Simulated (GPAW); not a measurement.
# Collinear magnetic orders of Fe2B with GPAW, part 2 of 2

A self-consistent run ends on one state, which hangs on the start. Several orders of Fe2B are started in GPAW and their energies compared.

GPAW 26.7.0; PBE; plane waves with GPAW's PAW setups, scalar-relativistic.

So far. Step 2 (Start 1: ferro ++++): After 13 cycles the largest moment stands at 1.97 μB.

The database entry behind the starting cell differs from later determinations by our own check (0.1 to 0.3 % short, probably kX units), so it need not match the best structure at ambient conditions.

### Step 3. Run 2 (antiferro +-+-)

Reversing part of the moments tests the sign of the couplings between them.

order2.py reads:

```python
import json
import numpy as np
from ase import Atoms
from ase.parallel import paropen, parprint
from gpaw import GPAW

atoms = Atoms(['Fe', 'Fe', 'Fe', 'Fe', 'B', 'B'],
    cell=[[-2.5495, 2.5495, 2.12],
         [2.5495, -2.5495, 2.12],
         [2.5495, 2.5495, -2.12]],
    scaled_positions=[[0.167, 0.667, 0.834],
         [0.333, 0.167, 0.5],
         [0.833, 0.333, 0.166],
         [0.667, 0.833, 0.5],
         [0.75, 0.75, 0.0],
         [0.25, 0.25, 0.0]],
    pbc=True,
    magmoms=[2.8, -2.8, 2.8, -2.8, 0.0, 0.0])
atoms.calc = GPAW(mode={'name': 'pw', 'ecut': 700},
    xc='PBE',
    kpts={'size': (12, 12, 12), 'gamma': True},
    occupations={'name': 'fermi-dirac', 'width': 0.1},
    convergence={'density': 1e-05, 'energy': 1e-05},
    maxiter=200,
    txt='order2.txt')
e = atoms.get_potential_energy(force_consistent=True)
res = {'free_energy': e, 'energy_sigma0': atoms.get_potential_energy(), 'fermi_energy': atoms.calc.get_fermi_level()}
res['moments'] = atoms.get_magnetic_moments().tolist()
res['total'] = atoms.get_magnetic_moment()
parprint('site moments (muB):', np.round(res['moments'], 3))
parprint(f"total moment: {res['total']:.3f} muB")
parprint(f'free energy: {e:.6f} eV')
atoms.calc.write('order2.gpw')
with paropen('results.json', 'w') as f:
    json.dump(res, f)
```

Run with:

```sh
$ OMP_NUM_THREADS=1 mpirun -n 4 gpaw python order2.py > order2.log
```

Numbers of over 12 decimals in the logs are rounded to 6 here.

Output:

```text
site moments (muB): [ 1.547 -1.547  1.547 -1.547  0.     0.   ]
total moment: -0.000 muB
free energy: -50.821277 eV

--- order2.txt ---
Input parameters:
  mode=PW(ecut=700),
  convergence={'density': 1e-05, 'energy': 1e-05},
  kpts=MonkhorstPack(size=(12, 12, 12), gamma=True),
  maxiter=200,
  occupations=Occupations(name='fermi-dirac', width=0.1),
  xc=XC(name='PBE')

Diagonalizing LCAO Hamiltonian
Converting LCAO to pw mode

         B
        Fe    Fe

         B
            Fe    Fe

Atoms  # Å, Bohr magnetons
|   | symbol |         x |        y |        z |    initial magnetic moments |
|---|--------|-----------|----------|----------|-----------------------------|
| 0 |     Fe |  3.401033 | 0.851533 | 0.000000 | ( 0.0000,  0.0000,  2.8000) |
| 1 |     Fe |  0.851533 | 1.697967 | 0.000000 | ( 0.0000,  0.0000, -2.8000) |
| 2 |     Fe | -0.851533 | 1.697967 | 2.120000 | ( 0.0000,  0.0000,  2.8000) |
| 3 |     Fe |  1.697967 | 0.851533 | 2.120000 | ( 0.0000,  0.0000, -2.8000) |
| 4 |      B |  0.000000 | 0.000000 | 3.180000 | ( 0.0000,  0.0000,  0.0000) |
| 5 |      B |  0.000000 | 0.000000 | 1.060000 | ( 0.0000,  0.0000,  0.0000) |

Unit cell  # Å
| periodic |         x |         y |         z |  lengths |     angles |
|----------|-----------|-----------|-----------|----------|------------|
|      yes | -2.549500 |  2.549500 |  2.120000 | 4.182619 | 104.886585 |
|      yes |  2.549500 | -2.549500 |  2.120000 | 4.182619 | 104.886585 |
|      yes |  2.549500 |  2.549500 | -2.120000 | 4.182619 | 119.090267 |

Number of symmetries: 4

BZ-sampling:
  Number of BZ points: 1728
  Number of IBZ points: 476

  Monkhorst-Pack size: [12, 12, 12]
  Monkhorst-Pack shift: [0.041667, 0.041667, 0.041667]

Plane wave coefficients: 2346
Cutoff: 700.0 eV

Spin-components: 2 (collinear spins)
Bands:           27
Projectors:      34
Spin-degeneracy: 1
Datatype:        complex128

Parallelization:
  kpt:    4
  domain: 1
  band:   1

Density:
  Valence electrons: 38.0
  Components: 2
  Grid points: [27 27 27]
  Charge: 0.0  # |e|

Potential:
  Grid points: [27 27 27]

[... setups left out ...]
Reference energy: -139816.797534  # eV

eigensolver:
  PPCG
  Converge bands: occupied
  niter=2

density mixing:
  MSR1-Mixer
  Pratt-step length: 0.05
  Maximum mixing coefficient: 0.75
  Old densities: 10
  SVD Regularization: 0.005
  Good broyden scale: 1.0
  Trust region scale: 1.0
  Backstep threshold: 4.0
  History deletion threshold: 6.0
  Fourier metric: weight=20.0, sigma=0.015

occupation numbers:
  Fermi-Dirac:
    width: 0.1000  # eV

poisson solver:
  ecut: 5600.0  # eV

xc functional:
  name: PBE with 2 nearest neighbor stencil

convergence criteria:
- Maximum integral of absolute [dens]ity change: 1e-05 electrons / valence electron
- Maximum [total energy] change in last 3 cyles: 1e-05 eV / valence electron
- Maximum integral of absolute [eigenst]ate change: 4e-08 eV^2 / valence electron
maximum number of iterations: 200

SCF iterations
|iter     |      energy | eigst |  dens |  magmom |
|---------|-------------|-------|-------|---------|
|iter:   1|  -50.719962 | +0.58 |       |  +0.0000|
|iter:   2|  -50.439580 | -1.14 | -0.86 |  -0.0000|
|iter:   3|  -50.325858 | -0.83 | -0.92 |  -0.0000|
|iter:   4|  -50.546290 | -1.84 | -1.21 |  -0.0000|
|iter:   5|  -50.679464 | -1.96 | -1.39 |  -0.0000|
|iter:   6|  -50.705467 | -2.23 | -1.77 |  +0.0000|
|iter:   7|  -50.705774 | -3.01 | -2.08 |  -0.0000|
|iter:   8|  -50.705674c| -3.51 | -2.46 |  +0.0004|
|iter:   9|  -50.705076 | -4.06 | -2.45 |  -0.0001|
|iter:  10|  -50.704595 | -4.40 | -2.73 |  +0.0000|
|iter:  11|  -50.704424 | -4.99 | -3.21 |  -0.0001|
|iter:  12|  -50.704327c| -5.80 | -3.76 |  -0.0001|
|iter:  13|  -50.704274c| -6.58 | -4.16 |  -0.0001|
|iter:  14|  -50.704258c| -7.43c| -4.59 |  -0.0001|
|iter:  15|  -50.704253c| -7.70c| -4.97 |  -0.0001|
|iter:  16|  -50.704252c| -8.20c| -5.40c|  -0.0001|

Converged in 16 steps
Energy contributions relative to reference atoms: (reference = -139816.797534)

Energy contributions:
  Kinetic:          24.888168
  Coulomb:         -21.176215
  Zero:              0.469283
  External:          0.000000
  Xc:              -54.768462
  Entropy:          -0.234050
  Spinorbit:         0.000000
  ----------------------------
  Free energy:     -50.821277
  Extrapolated:    -50.704252

dipole moment: (-7.849023, -7.849023, 6.526658)  # |e|*Ang

Total magnetic moment: (0.000000, 0.000000, -0.000072)

Local magnetic moments
|        x |        y |         z |
|----------|----------|-----------|
| 0.000000 | 0.000000 |  1.547425 |  # Fe   0
| 0.000000 | 0.000000 | -1.547463 |  # Fe   1
| 0.000000 | 0.000000 |  1.547425 |  # Fe   2
| 0.000000 | 0.000000 | -1.547463 |  # Fe   3
| 0.000000 | 0.000000 |  0.000000 |  # B    4
| 0.000000 | 0.000000 |  0.000000 |  # B    5

Fermi level: 11.225
Eigenvalues  # (at kpt = [-0.000, -0.000, -0.000])
| band index |      eig [eV] | occ [0-1] |      eig [eV] | occ [0-1] |
|------------|---------------|-----------|---------------|-----------|
|          0 |        -0.947 |     1.000 |        -0.947 |     1.000 |
|        ... |               |           |               |           |
|         11 |         8.402 |     1.000 |         8.402 |     1.000 |
|         12 |         9.403 |     1.000 |         9.403 |     1.000 |
|         13 |         9.546 |     1.000 |         9.546 |     1.000 |
|         14 |        10.315 |     1.000 |        10.315 |     1.000 |
|         15 |        10.365 |     1.000 |        10.365 |     1.000 |
|         16 |        10.503 |     0.999 |        10.503 |     0.999 |
|         17 |        10.633 |     0.997 |        10.633 |     0.997 |
|         18 |        10.927 |     0.952 |        10.927 |     0.952 |
|         19 |        11.408 |     0.138 |        11.408 |     0.138 |
|         20 |        11.702 |     0.008 |        11.702 |     0.008 |
|         21 |        12.787 |     0.000 |        12.787 |     0.000 |
|         22 |        13.143 |     0.000 |        13.143 |     0.000 |
|         23 |        13.624 |     0.000 |        13.624 |     0.000 |
|         24 |        14.671 |     0.000 |        14.671 |     0.000 |
|         25 |        14.776 |     0.000 |        14.776 |     0.000 |
|         26 |        15.837 |     0.000 |        15.837 |     0.000 |

No gap
No difference between direct/indirect transitions
```

It took 15 min on 4 MPI ranks of Arm Neoverse N1, shared host; peak memory 2.1 GiB.

Spin moment in the augmentation sphere by atom:

```csv
atom,spin moment in the augmentation sphere (μB)
Fe1,1.55
Fe2,-1.55
Fe3,1.55
Fe4,-1.55
B5,0.00
B6,0.00
```

This step gave:

```
magnetization : 0 μB
final state   : antiferromagnetic
```

It lies 149 meV a seeded atom over the first start, and its largest moment is 1.55 μB against 1.97 μB.

### Step 4. Start 3: no spin polarisation

A run without seeds gives the energy of the state without moments.

nospin.py is the script of step 3 with these lines changed:

```diff
@@ -16,4 +16,3 @@
          [0.25, 0.25, 0.0]],
-    pbc=True,
-    magmoms=[2.8, -2.8, 2.8, -2.8, 0.0, 0.0])
+    pbc=True)
 atoms.calc = GPAW(mode={'name': 'pw', 'ecut': 700},
@@ -24,11 +23,7 @@
     maxiter=200,
-    txt='order2.txt')
+    txt='nospin.txt')
 e = atoms.get_potential_energy(force_consistent=True)
 res = {'free_energy': e, 'energy_sigma0': atoms.get_potential_energy(), 'fermi_energy': atoms.calc.get_fermi_level()}
-res['moments'] = atoms.get_magnetic_moments().tolist()
-res['total'] = atoms.get_magnetic_moment()
-parprint('site moments (muB):', np.round(res['moments'], 3))
-parprint(f"total moment: {res['total']:.3f} muB")
 parprint(f'free energy: {e:.6f} eV')
-atoms.calc.write('order2.gpw')
+atoms.calc.write('nospin.gpw')
 with paropen('results.json', 'w') as f:
```

Run with:

```sh
$ OMP_NUM_THREADS=1 mpirun -n 4 gpaw python nospin.py > nospin.log
```

Output:

```text
free energy: -50.605641 eV

--- nospin.txt ---
Input parameters:
  mode=PW(ecut=700),
  convergence={'density': 1e-05, 'energy': 1e-05},
  kpts=MonkhorstPack(size=(12, 12, 12), gamma=True),
  maxiter=200,
  occupations=Occupations(name='fermi-dirac', width=0.1),
  xc=XC(name='PBE')

Diagonalizing LCAO Hamiltonian
Converting LCAO to pw mode

         B
        Fe    Fe

         B
            Fe    Fe

[...]
|          0 |        -0.949 |     2.000 |
|        ... |               |           |
|         10 |         8.003 |     2.000 |
|         11 |         8.507 |     2.000 |
|         12 |         9.444 |     2.000 |
|         13 |         9.735 |     2.000 |
[...]
|         23 |        13.206 |     0.000 |
|         24 |        14.569 |     0.000 |
|         25 |        14.569 |     0.000 |
|         26 |        15.919 |     0.000 |

No gap
No difference between direct/indirect transitions


[key lines of the parts left out:]
Free energy:     -50.605641
Converged in 11 steps
dipole moment: (-7.850029, -7.850029, 6.527495)  # |e|*Ang
Fermi level: 11.078
```

Run time: 3 min. Hardware: 4 MPI ranks; peak memory 1.1 GiB.

Read from the output:

```yaml
final_state: non-magnetic (no spin polarisation)
```

It lies 203 meV a seeded atom over the first start.

### Step 5. The states side by side

These are free energies at a smearing of 0.1 eV, so its entropy term is in the differences. They are divided by the number of seeded atoms, so that cells of unlike size compare.

Orders:

```csv
start,final state,typed order kept,energy over the lowest (meV a seeded atom),largest site moment (μB),net moment (μB a primitive cell),mesh matched,CPU time (s)
ferro ++++,ferromagnetic,yes,0,1.965,7.503,yes,2015
antiferro +-+-,antiferromagnetic,yes,148.9,1.547,7.21e-5,yes,3636
no spin polarisation,non-magnetic,-,202.8,0,0,yes,714.2
```

### Step 6. Summary of results

| Property | Result |
| --- | --- |
| lowest state found | ferromagnetic (typed ferro ++++) |
| largest site moment | 1.97 μB |
| next state | antiferromagnetic, 149 meV a seeded atom higher |
| energy gained by spin polarisation | 203 meV a seeded atom |

In words: The lowest state found is ferromagnetic, reached from the start ferro ++++, with moments up to 1.97 μB. The next state costs 149 meV a seeded atom. Only 3 starts are shown; other collinear patterns, canted and longer-period orders are not. A measured saturation moment is set beside the cell's net spin moment, without the orbital part, divided by the number of magnetic atoms.

Calculation against experiment:

```
        quantity  measured            PBE
moment (Fe) (μB)       1.9  1.88 (-1.3 %)
```

Measured values from arxiv:2104.13724 (2021).

**Verdict.** The moment is off by -1.3 %. No cell relaxation is part of this session.

[Logs and program files are shortened in this print: banners, set-up blocks, solver, clock and traceback lines can be left out without a mark of their own.]

[Logs are printed without paths, hosts, clocks, repeated set-up lines and the standing remarks that a program may print on its own settings, such as how far it seeks lower states.]

[Hosts, paths, dates, database ids (printed as entryN), source tags and the programs' standing remarks are cut or masked in the printed files.]

[Where a cell is said to come from a database of computed structures, the database is the Materials Project.]
